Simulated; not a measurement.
**ZnO (P6_3mc): Sb_O, q = −1**

Aim: the structure, spin and electronic states of Sb_O in ZnO (P6_3mc) with charge −1. The model is a cell of 72 host atoms with 1 O taken out and 1 Sb put in.

Program: an electronic-structure code. Level of theory: plane-wave PAW DFT, r2SCAN; relaxation and single points of a defect supercell at fixed charge in a uniform background. Results are calculated unless marked as measured.

### Step 1. Starting point

The cell holds 72 atoms: 36 Zn, 35 O and 1 Sb. Its edges and angles: a = 9.705 Å, b = 9.705 Å, c = 10.424 Å, α = 90.0°, β = 90.0°, γ = 120.0°. It derives from ZnO (space group P6_3mc). Nearest the centre at fractional (0.556, 0.444, 0.440): Sb35 at 0.00 Å, Zn30 at 1.97 Å, Zn62 at 1.97 Å, Zn38 at 1.97 Å, Zn33 at 1.98 Å, O32 at 3.21 Å, O64 at 3.21 Å, O28 at 3.21 Å. The cell carries charge −1.

As a file:

```xyz
72
Lattice="9.7047 0.0000 0.0000 -4.8523 8.4045 0.0000 0.0000 0.0000 10.4244" Properties=species:S:1:pos:R:3 pbc="T T T"
Zn    1.6174    0.9338    2.6083
Zn    0.0000    1.8677    0.0022
O     1.6174    0.9338    4.5862
O     0.0000    1.8677    1.9801
Zn    1.6174    0.9338    7.8205
Zn    0.0000    1.8677    5.2144
O     1.6174    0.9338    9.7984
O     0.0000    1.8677    7.1923
Zn    0.0000    3.7353    2.6083
Zn   -1.6174    4.6692    0.0022
O     0.0000    3.7353    4.5862
O    -1.6174    4.6692    1.9801
Zn    0.0000    3.7353    7.8205
Zn   -1.6174    4.6692    5.2144
O     0.0000    3.7353    9.7984
O    -1.6174    4.6692    7.1923
Zn   -1.6174    6.5368    2.6083
Zn   -3.2349    7.4707    0.0022
O    -1.6174    6.5368    4.5862
O    -3.2349    7.4707    1.9801
Zn   -1.6174    6.5368    7.8205
Zn   -3.2349    7.4707    5.2144
O    -1.6174    6.5368    9.7984
O    -3.2349    7.4707    7.1923
Zn    4.8523    0.9338    2.6083
Zn    3.2349    1.8677    0.0022
O     4.8523    0.9338    4.5862
O     3.2349    1.8677    1.9801
Zn    4.8523    0.9338    7.8205
Zn    3.2349    1.8677    5.2144
O     4.8523    0.9338    9.7984
O     3.2349    1.8677    7.1923
Zn    3.2349    3.7353    2.6083
Zn    1.6174    4.6692    0.0022
Sb    3.2349    3.7353    4.5862
O     1.6174    4.6692    1.9801
Zn    3.2349    3.7353    7.8205
Zn    1.6174    4.6692    5.2144
O     3.2349    3.7353    9.7984
O     1.6174    4.6692    7.1923
Zn    1.6174    6.5368    2.6083
Zn    0.0000    7.4707    0.0022
O     1.6174    6.5368    4.5862
O     0.0000    7.4707    1.9801
Zn    1.6174    6.5368    7.8205
Zn    0.0000    7.4707    5.2144
O     1.6174    6.5368    9.7984
O     0.0000    7.4707    7.1923
Zn    8.0872    0.9338    2.6083
Zn    6.4698    1.8677    0.0022
O     8.0872    0.9338    4.5862
O     6.4698    1.8677    1.9801
Zn    8.0872    0.9338    7.8205
Zn    6.4698    1.8677    5.2144
O     8.0872    0.9338    9.7984
O     6.4698    1.8677    7.1923
Zn    6.4698    3.7353    2.6083
Zn    4.8523    4.6692    0.0022
O     6.4698    3.7353    4.5862
O     4.8523    4.6692    1.9801
Zn    6.4698    3.7353    7.8205
Zn    4.8523    4.6692    5.2144
O     6.4698    3.7353    9.7984
O     4.8523    4.6692    7.1923
Zn    4.8523    6.5368    2.6083
Zn    3.2349    7.4707    0.0022
O     4.8523    6.5368    4.5862
O     3.2349    7.4707    1.9801
Zn    4.8523    6.5368    7.8205
Zn    3.2349    7.4707    5.2144
O     4.8523    6.5368    9.7984
O     3.2349    7.4707    7.1923
```

Known beforehand: the electronic dielectric constant, (5.30, 5.30, 5.34), and the static one, (10.07, 10.07, 10.93), from a response run on this crystal (DFPT, PBEsol) at that run's own cell.

The cell's shortest repeat is 9.7 Å.

### Step 2. Relaxing the atoms, r2SCAN

Each atom starts 0.05 Å or so off its site in a random direction: a symmetric start keeps its symmetry, and would miss off-centre moves and Jahn–Teller distortions. Forces are taken at one point at (¼, ¼, ¼). The cell holds 1 electron more than the neutral one, with a uniform background that keeps it neutral on the whole.

Contents of qm1.relax/input.yaml:

```yaml
crystal:
  lattice:
    - [3.23489549, 0.0, 0.0]
    - [-1.61744775, 2.80150168, 0.0]
    - [0.0, 0.0, 5.2122085]
  atoms:
    - { symbol: Zn, position: [0.66666667, 0.33333333, 0.50041752] }
    - { symbol: Zn, position: [0.33333333, 0.66666667, 0.00041752] }
    - { symbol: O, position: [0.66666667, 0.33333333, 0.87989248] }
    - { symbol: O, position: [0.33333333, 0.66666667, 0.37989248] }
  supercell: [3, 3, 2]
  defects: [{ substitution: { at: 34, symbol: Sb } }]
total_charge: -1
basis:
  ecutwfc: 500
  xc_grid: 2
hamiltonian:
  xc: r2scan
  pseudopotentials: { kind: paw, paw: { folder: soft_1 } }
kpoints:
  mp_grid: { grid: [1, 1, 1], shift: [0.25, 0.25, 0.25] }
scf:
  occupations: { method: fixed }
  max_iter: 100
output:
  forces: true
  charged_corrections: { epsilon: [5.3, 5.3, 5.34], static_epsilon: [10.07, 10.07, 10.93] }
relax:
  f_tol: 0.02
  max_steps: 80
  random_displacement: { amplitude: 0.05, seed: 3267 }
checkpoint:
  write: "../qm1.relax.run"
  compress: false
  write_wavefunctions: true
  write_every: 100000
```

Command:

```sh
dft run input.yaml --threads 4 --pin off --max-ram 15073MiB --backend cpu --events-out ev --progress --plain --runs-dir out
```

Numbers of over 12 decimals in the logs are rounded to 6 here.

The program printed:

```text
[... repeated set-up lines and file paths are left out, and long positions are rounded to six places ...]
Engine: dft, aarch64-unknown-linux-gnu
Pseudopotentials: kind: paw
Pseudopotential: Zn, paw, valence charge 12, recommended cutoff 500 eV (meta_gga), soft_1/Zn.paw
Pseudopotential: O, paw, valence charge 6, recommended cutoff 500 eV (meta_gga), soft_1/O.paw
Pseudopotential: Sb, paw, valence charge 15, recommended cutoff 500 eV (meta_gga), soft_1/Sb.paw
Functional definition: r2SCAN
  parameter k0 = 0.174
  parameter k1 = 0.065
  parameter a1 = 4.9479
  exchange = r2scan_x(k0 = k0, k1 = k1, a1 = a1)
  correlation = r2scan_c
Crystal: 72 atoms, lattice volume = 850.248 Å³
Basis set: ecut = 500 eV, 21561 PW (Γ), exchange–correlation on 144×144×160 points (8 copies of the dense FFT grid, shifted against one another)
Bands: 401, of which v1, the nominal top of the filled ones, is band 329 counted from 1 (328 counted from 0)
Symmetry: 1 space group operations
k-points: 1
Non-local potential: Zn, projectors of the file, l = 0: 2, l = 1: 2, l = 2: 3, l = 3: 1
Non-local potential: O, projectors of the file, l = 0: 2, l = 1: 2, l = 2: 1
Non-local potential: Sb, projectors of the file, l = 0: 2, l = 1: 2, l = 2: 2, l = 3: 1
PAW form: soft (Blöchl's): semilocal exchange-correlation on the pseudo side does not see the compensation charge
PAW frozen core: Zn, regenerated for the run's functional (the file was generated under x = pbe(κ = 0.804, μ = 0.219515), c = pbe(β = 0.066725))
PAW frozen core: O, regenerated for the run's functional (the file was generated under x = pbe(κ = 0.804, μ = 0.219515), c = pbe(β = 0.066725))
PAW frozen core: Sb, regenerated for the run's functional (the file was generated under x = pbe(κ = 0.804, μ = 0.219515), c = pbe(β = 0.066725))
PAW one-centre angular grid: Zn, 590 points (default); XC on 160 Gauss nodes
PAW one-centre angular grid: O, 302 points (default); XC on 160 Gauss nodes
PAW one-centre angular grid: Sb, 590 points (default); XC on 160 Gauss nodes
Initial density: superposition of atomic densities (chi_scale 0.1, normalization cell, long waves kept (reshape's long-wave potential 0.62 eV rms))
Initial wavefunctions: pseudopotential atomic-orbital guess
Functional: x = r2scan, c = r2scan; τ floored in thin density (d = 2e-4 eV/Å³)
SCF iter   1: F=—  HF=-146145.720893 eV  |F-HF|=—  |Δ(HF+E_count)|=         —  Δρ=1.15e-1  dr2=7.96e1  dr2_τ=1.58e0  ethr=3.10e-3  ⟨swp⟩=6.0  Hψ=1678  notcnv=0  defer=69
preconditioner: auto → Resta (q_TF=auto, 2.614 Å⁻¹)  ε∞=5.8  [insulator: Δε(μ)=3.024 eV  Ē_g=14.731 eV  n_scr=242 (ndim 8)  ℏωp=32.4 eV  f_vac=0.000  ε∞_Penn≈5.8]
SCF iter   2: F=—  HF=-146128.762770 eV  |F-HF|=—  |Δ(HF+E_count)|=    1.70e1  Δρ=3.09e-2  dr2=1.52e1  dr2_τ=3.08e-1  ethr=3.10e-3  ⟨swp⟩=3.0  Hψ=736  notcnv=0  defer=69
SCF iter   3: F=—  HF=-146126.461713 eV  |F-HF|=—  |Δ(HF+E_count)|=    2.30e0  Δρ=2.18e-2  dr2=5.65e0  dr2_τ=8.01e-2  ethr=2.31e-3  ⟨swp⟩=2.0  Hψ=732  notcnv=0  defer=68
SCF iter   4: F=—  HF=-146125.530842 eV  |F-HF|=—  |Δ(HF+E_count)|=   9.31e-1  Δρ=9.46e-3  dr2=4.44e-1  dr2_τ=1.14e-2  ethr=8.59e-4  ⟨swp⟩=3.0  Hψ=734  notcnv=0  defer=70
SCF iter   5: F=—  HF=-146125.684387 eV  |F-HF|=—  |Δ(HF+E_count)|=   1.54e-1  Δρ=4.81e-3  dr2=1.81e-1  dr2_τ=1.29e-2  ethr=6.75e-5  ⟨swp⟩=3.0  Hψ=732  notcnv=0  defer=70
SCF iter   6: F=—  HF=-146125.627153 eV  |F-HF|=—  |Δ(HF+E_count)|=   5.72e-2  Δρ=1.59e-3  dr2=1.44e-2  dr2_τ=1.83e-4  ethr=2.74e-5  ⟨swp⟩=3.0  Hψ=666  notcnv=0  defer=70
SCF iter   7: F=—  HF=-146125.630396 eV  |F-HF|=—  |Δ(HF+E_count)|=   3.24e-3  Δρ=7.09e-4  dr2=2.73e-3  dr2_τ=1.66e-4  ethr=2.18e-6  ⟨swp⟩=2.0  Hψ=730  notcnv=0  defer=70
SCF iter   8: F=—  HF=-146125.630915 eV  |F-HF|=—  |Δ(HF+E_count)|=   5.18e-4  Δρ=3.23e-4  dr2=9.02e-4  dr2_τ=1.41e-5  ethr=4.15e-7  ⟨swp⟩=2.0  Hψ=624  notcnv=0  defer=70
SCF iter   9: F=—  HF=-146125.630839 eV  |F-HF|=—  |Δ(HF+E_count)|=   7.51e-5  Δρ=8.29e-5  dr2=5.83e-5  dr2_τ=1.85e-6  ethr=1.37e-7  ⟨swp⟩=3.0  Hψ=625  notcnv=0  defer=70
SCF iter  10: F=—  HF=-146125.630866 eV  |F-HF|=—  |Δ(HF+E_count)|=   2.68e-5  Δρ=4.19e-5  dr2=1.16e-5  dr2_τ=1.04e-6  ethr=1.52e-9  ⟨swp⟩=5.0  Hψ=1681  notcnv=0
SCF iter  11: F=-146125.630864 eV  HF=-146125.630865 eV  |F-HF|=1.49e-6  |Δ(HF+E_count)|=   9.71e-7  Δρ=1.79e-5  dr2=2.13e-6  dr2_τ=1.89e-7  ethr=1.52e-9  ⟨swp⟩=4.0  Hψ=1377  notcnv=0
SCF 1 converged in 11 iterations: F = -146125.630864 eV  dr2 = 2.13e-6
  greatest PAW one-centre occupation: 0.996 electrons in one spin orbital (limit 2), on the Sb atom at site 34 (counted from 0), in its partial waves of l = 2
relax step   1: F+E_penalty+E_count = -146125.63086375 eV  Δ(F+E_penalty+E_count) = +0.000e0 eV  max|allowed force component| = 1.185e1 eV/Å  Δτ_max = 0.0000 Å  (11 SCF iters, dr2 threshold 1.00e-5 eV, accepted)
[... the SCF cycles and remarks between the steps are left out from here to the last step ...]
relax step   2: F+E_penalty+E_count = -146131.95422800 eV  Δ(F+E_penalty+E_count) = -6.323e0 eV  max|allowed force component| = 4.003e0 eV/Å  Δτ_max = 0.1949 Å  (7 SCF iters, dr2 threshold 1.00e-4 eV, accepted)
relax step   3: F+E_penalty+E_count = -146134.99451817 eV  Δ(F+E_penalty+E_count) = -3.040e0 eV  max|allowed force component| = 1.278e0 eV/Å  Δτ_max = 0.2000 Å  (7 SCF iters, dr2 threshold 1.00e-4 eV, accepted)
relax step   4: F+E_penalty+E_count = -146135.37397429 eV  Δ(F+E_penalty+E_count) = -3.795e-1 eV  max|allowed force component| = 5.444e-1 eV/Å  Δτ_max = 0.2000 Å  (7 SCF iters, dr2 threshold 1.00e-4 eV, accepted)
relax step   5: F+E_penalty+E_count = -146135.38335811 eV  Δ(F+E_penalty+E_count) = -9.384e-3 eV  max|allowed force component| = 2.564e-1 eV/Å  Δτ_max = 0.1030 Å  (7 SCF iters, dr2 threshold 3.02e-5 eV, accepted)
relax step   6: F+E_penalty+E_count = -146135.42098588 eV  Δ(F+E_penalty+E_count) = -3.763e-2 eV  max|allowed force component| = 7.501e-2 eV/Å  Δτ_max = 0.0461 Å  (6 SCF iters, dr2 threshold 1.19e-5 eV, accepted)
relax step   7: F+E_penalty+E_count = -146135.42187562 eV  Δ(F+E_penalty+E_count) = -8.897e-4 eV  max|allowed force component| = 1.770e-2 eV/Å  Δτ_max = 0.0111 Å  (6 SCF iters, dr2 threshold 4.81e-7 eV, accepted)
iter 1 solved again at ethr=3.91e-11 eV; its pass at ethr=3.10e-3 eV (dr2=2.57e-7 eV) is discarded
SCF iter   1: F=—  HF=-146135.421876 eV  |F-HF|=—  |Δ(HF+E_count)|=         —  Δρ=5.42e-6  dr2=2.57e-7  dr2_τ=1.17e-8  ethr=3.91e-11  ⟨swp⟩=1.0  Hψ=1020  notcnv=0  defer=66
SCF iter   2: F=-146135.421876 eV  HF=-146135.421876 eV  |F-HF|=2.43e-8  |Δ(HF+E_count)|=   2.11e-8  Δρ=2.44e-6  dr2=8.75e-8  dr2_τ=2.23e-9  ethr=1.52e-11  ⟨swp⟩=2.0  Hψ=1360  notcnv=0
SCF 8 converged in 2 iterations: F = -146135.421876 eV  dr2 = 8.75e-8
relax step   8: F+E_penalty+E_count = -146135.42187571 eV  Δ(F+E_penalty+E_count) = -9.255e-8 eV  max|allowed force component| = 1.786e-2 eV/Å  Δτ_max = 0.0000 Å  (2 SCF iters, accepted)
NSCF: frozen V_eff on 1 k-points
the band table was solved once a step of the walk had ended and its energy, with any forces and stress, was formed, with the checks that follow a solve (1540 applications of the Hamiltonian). They found nothing against the state; [...]
iter 1 solved again at ethr=1.33e-11 eV; its pass at ethr=3.10e-3 eV (dr2=8.75e-8 eV) is discarded
SCF iter   1: F=—  HF=-146135.421876 eV  |F-HF|=—  |Δ(HF+E_count)|=         —  Δρ=2.44e-6  dr2=8.75e-8  dr2_τ=2.23e-9  ethr=1.33e-11  ⟨swp⟩=1.0  Hψ=1116  notcnv=0
SCF iter   2: F=-146135.421876 eV  HF=-146135.421876 eV  |F-HF|=1.09e-8  |Δ(HF+E_count)|=   1.92e-9  Δρ=1.72e-6  dr2=4.48e-8  dr2_τ=6.28e-10  ethr=1.33e-11  ⟨swp⟩=3.0  Hψ=1023  notcnv=0
SCF 9 converged in 2 iterations: F = -146135.421876 eV  dr2 = 4.48e-8
NSCF: frozen V_eff on 1 k-points
the band table was solved once a step of the walk had ended and its energy, with any forces and stress, was formed, with the checks that follow a solve (1133 applications of the Hamiltonian). They found nothing against the state; [...]
SCF converged after 2 iterations
Free energy (F): -146135.421876 eV
Harris-Foulkes:  -146135.421876 eV  (|F-HF|=1.09e-8)
Internal energy: -146135.421876 eV  (E = F + TS)
E sigma→0 (E₀):  -146135.421876 eV
Fermi energy:    8.569724 eV
--- Per-component energies (eV) ---
  E_band       = 900.498315
  E_kinetic    = 11376.144710
  E_local      = -80595.388226  (includes V_loc(G=0)·N_el)
  E_nonlocal   = 32154.421157
  E_hartree    = 30472.529842
  E_xc         = -5084.012638
  E_vxc        = -5506.101115  (∫ρ·V_xc dr)
  E_paw        = -79412.070755  (= ΣΔE_a)
  E_vpaw       = -17796.964051  (= ΣTr[D̂ρ^β])
  E_aug_tail   = 0.011308  (compensation charges beyond the density's cutoff)
  E_vtau       = 323.315724  (kinetic-family band-sum trace: ∫τ·v_τ [+ j·A + Jᵃ·Aᵃ] dr)
  E_ewald      = -55039.871185
  E_core_change = -7.186090  (= ΣΔE_core)
  E_smearing   = -0.000000  (= −TS)
  E_closure    = 0.000000  (closes the sum)
  E_deformation_potential = -14.546128  (in the stress; not in F)
  Σ components = -146135.421876   (vs F -146135.421876, Δ=0.00e0)
--- Forces (eV/Å), atoms counted from 1 ---
  atom   1  Zn     0.00276377    -0.00033916    -0.00541453
  atom   2  Zn    -0.00141815     0.00134238    -0.00095237
  [... 25 atoms left out ...]
  atom  28  O      0.00033686    -0.00042188    -0.00355780
  [... 1 atom left out ...]
  atom  30  Zn     0.00296121    -0.00506366     0.00758281
  [... 1 atom left out ...]
  atom  32  O      0.00072324    -0.00466592    -0.00402078
  atom  33  Zn     0.00197335    -0.00183923     0.01798026
  [... 1 atom left out ...]
  atom  35  Sb    -0.00229307     0.00140465    -0.01649746
  [... 2 atoms left out ...]
  atom  38  Zn    -0.00467967     0.00219791    -0.00375704
  [... 1 atom left out ...]
  atom  40  O     -0.00260683     0.00396972     0.00094346
  [... 19 atoms left out ...]
  atom  60  O     -0.00181983    -0.00235025    -0.00114222
  [... 1 atom left out ...]
  atom  62  Zn     0.00819354    -0.00024236    -0.00166408
  [... 1 atom left out ...]
  atom  64  O      0.00367597     0.00562498     0.00171119
  [... 8 atoms left out ...]
  max |Σ_I F_I| component: 4.32e-3 eV/Å
--- Charged-cell corrections in eV (Makov–Payne, q = -1.000 e, ε = [10.070, 10.070, 10.930]) ---
  F (periodic)     = -146135.421876  (uncorrected; the corrections below are reported, never added to it)
  E_corr1          = +0.209311  (monopole, q²α_M/2ε̄L, of the cell on which ε is isotropic)
  F Makov-Payne    = -146135.212564  (F + E_corr1; no measured alignment; for a localised charge, not one spread in a band: unchecked)
  no potential alignment in this run, which stands beside a crystal: run the host's input off dft write-host-input, and read the two finished runs by dft place-levels (neither reads a slab, a wire or a sheet, whose cell leaves a vacuum)
--- Band table (eV) ---
  k-point 0: bands = ["-19.0910", "-19.0862", "-19.0721", "-19.0361", [... 393 left out ...] "17.8833", "18.0052", "18.0746", "18.1045"]
--- Relaxed structure (8 steps of the walk, 8 accepted, 0 SCFs on fresh bases) ---
  F+E_penalty+E_count = -146135.42187571 eV   max|allowed force component| = 1.786e-2 eV/Å
  atoms:
    - { symbol: Zn, position: [0.230542, 0.115242, 0.251264] }
    - { symbol: Zn, position: [0.109663, 0.221849, 0.005838] }
    [... 25 atoms left out ...]
    - { symbol: O, position: [0.438837, 0.209145, 0.166407] }
    [... 1 atom left out ...]
    - { symbol: Zn, position: [0.426610, 0.184486, 0.518603] }
    [... 1 atom left out ...]
    - { symbol: O, position: [0.439467, 0.210473, 0.707703] }
    - { symbol: Zn, position: [0.557107, 0.445107, 0.189102] }
    [... 1 atom left out ...]
    - { symbol: Sb, position: [0.555345, 0.445676, 0.423440] }
    [... 2 atoms left out ...]
    - { symbol: Zn, position: [0.424652, 0.576058, 0.518232] }
    [... 1 atom left out ...]
    - { symbol: O, position: [0.438988, 0.561780, 0.707444] }
    [... 19 atoms left out ...]
    - { symbol: O, position: [0.792773, 0.562833, 0.165765] }
    [... 1 atom left out ...]
    - { symbol: Zn, position: [0.816859, 0.574451, 0.518357] }
    [... 1 atom left out ...]
    - { symbol: O, position: [0.790130, 0.561224, 0.707348] }
    [... 8 atoms left out ...]
```

Run time: 5 min. Hardware: 4 threads of Arm Neoverse V1, shared host; peak memory 2.9 GiB; 19 min of CPU time.

Relaxation path:

```
step  energy less that of the first step (eV)  largest force component (eV/Å)
   1                                   0.0000                         11.8470
   2                                  -6.3234                          4.0033
   3                                  -9.3637                          1.2785
   4                                  -9.7431                          0.5444
   5                                  -9.7525                          0.2564
   6                                  -9.7901                          0.0750
   7                                  -9.7910                          0.0177
   8                                  -9.7910                          0.0179
```

The atoms that moved most (Å, from the sites as typed, ahead of the random displacement, the mean shift of all atoms taken out):

```
atom      dx      dy      dz  length
Zn33   0.008   0.003  -0.631   0.631
Zn38  -0.296   0.169   0.194   0.392
Zn62   0.284   0.156   0.196   0.378
Zn30   0.006  -0.320   0.198   0.376
 O60   0.106   0.058  -0.246   0.274
 O36  -0.098   0.056  -0.240   0.265
 O28   0.005  -0.113  -0.239   0.264
Zn58   0.048   0.030  -0.223   0.230
```

The largest force component ends at 0.0179 eV/Å, within the tolerance of 0.02 eV/Å. The energy fell by 9.79 eV, counted from the randomly displaced start.

Neighbours of Sb35 at the end:

```
atom  distance (Å)
Zn38         2.406
Zn30         2.409
Zn62         2.410
Zn33         2.443
Zn37         3.238
 O36         3.324
 O67         3.330
  O3         3.330
 O43         3.336
 O28         3.336
 O11         3.337
 O60         3.346
 O27         3.349
 O59         3.349
```

(Continued in part 2 of 2.)

[Logs are printed without paths, hosts, clocks, repeated set-up lines and the standing remarks that a program may print on its own settings, such as how far it seeks lower states.]

[Hosts, paths, dates, database ids (printed as entryN), source tags and the programs' standing remarks are cut or masked in the printed files.]

[A defect's name tells the site on which it was built; relaxed atoms can leave that site.]

[For some hosts the program warned that the k-mesh of the response run may be too coarse for force constants and the static dielectric constant; such warnings are not shown here.]
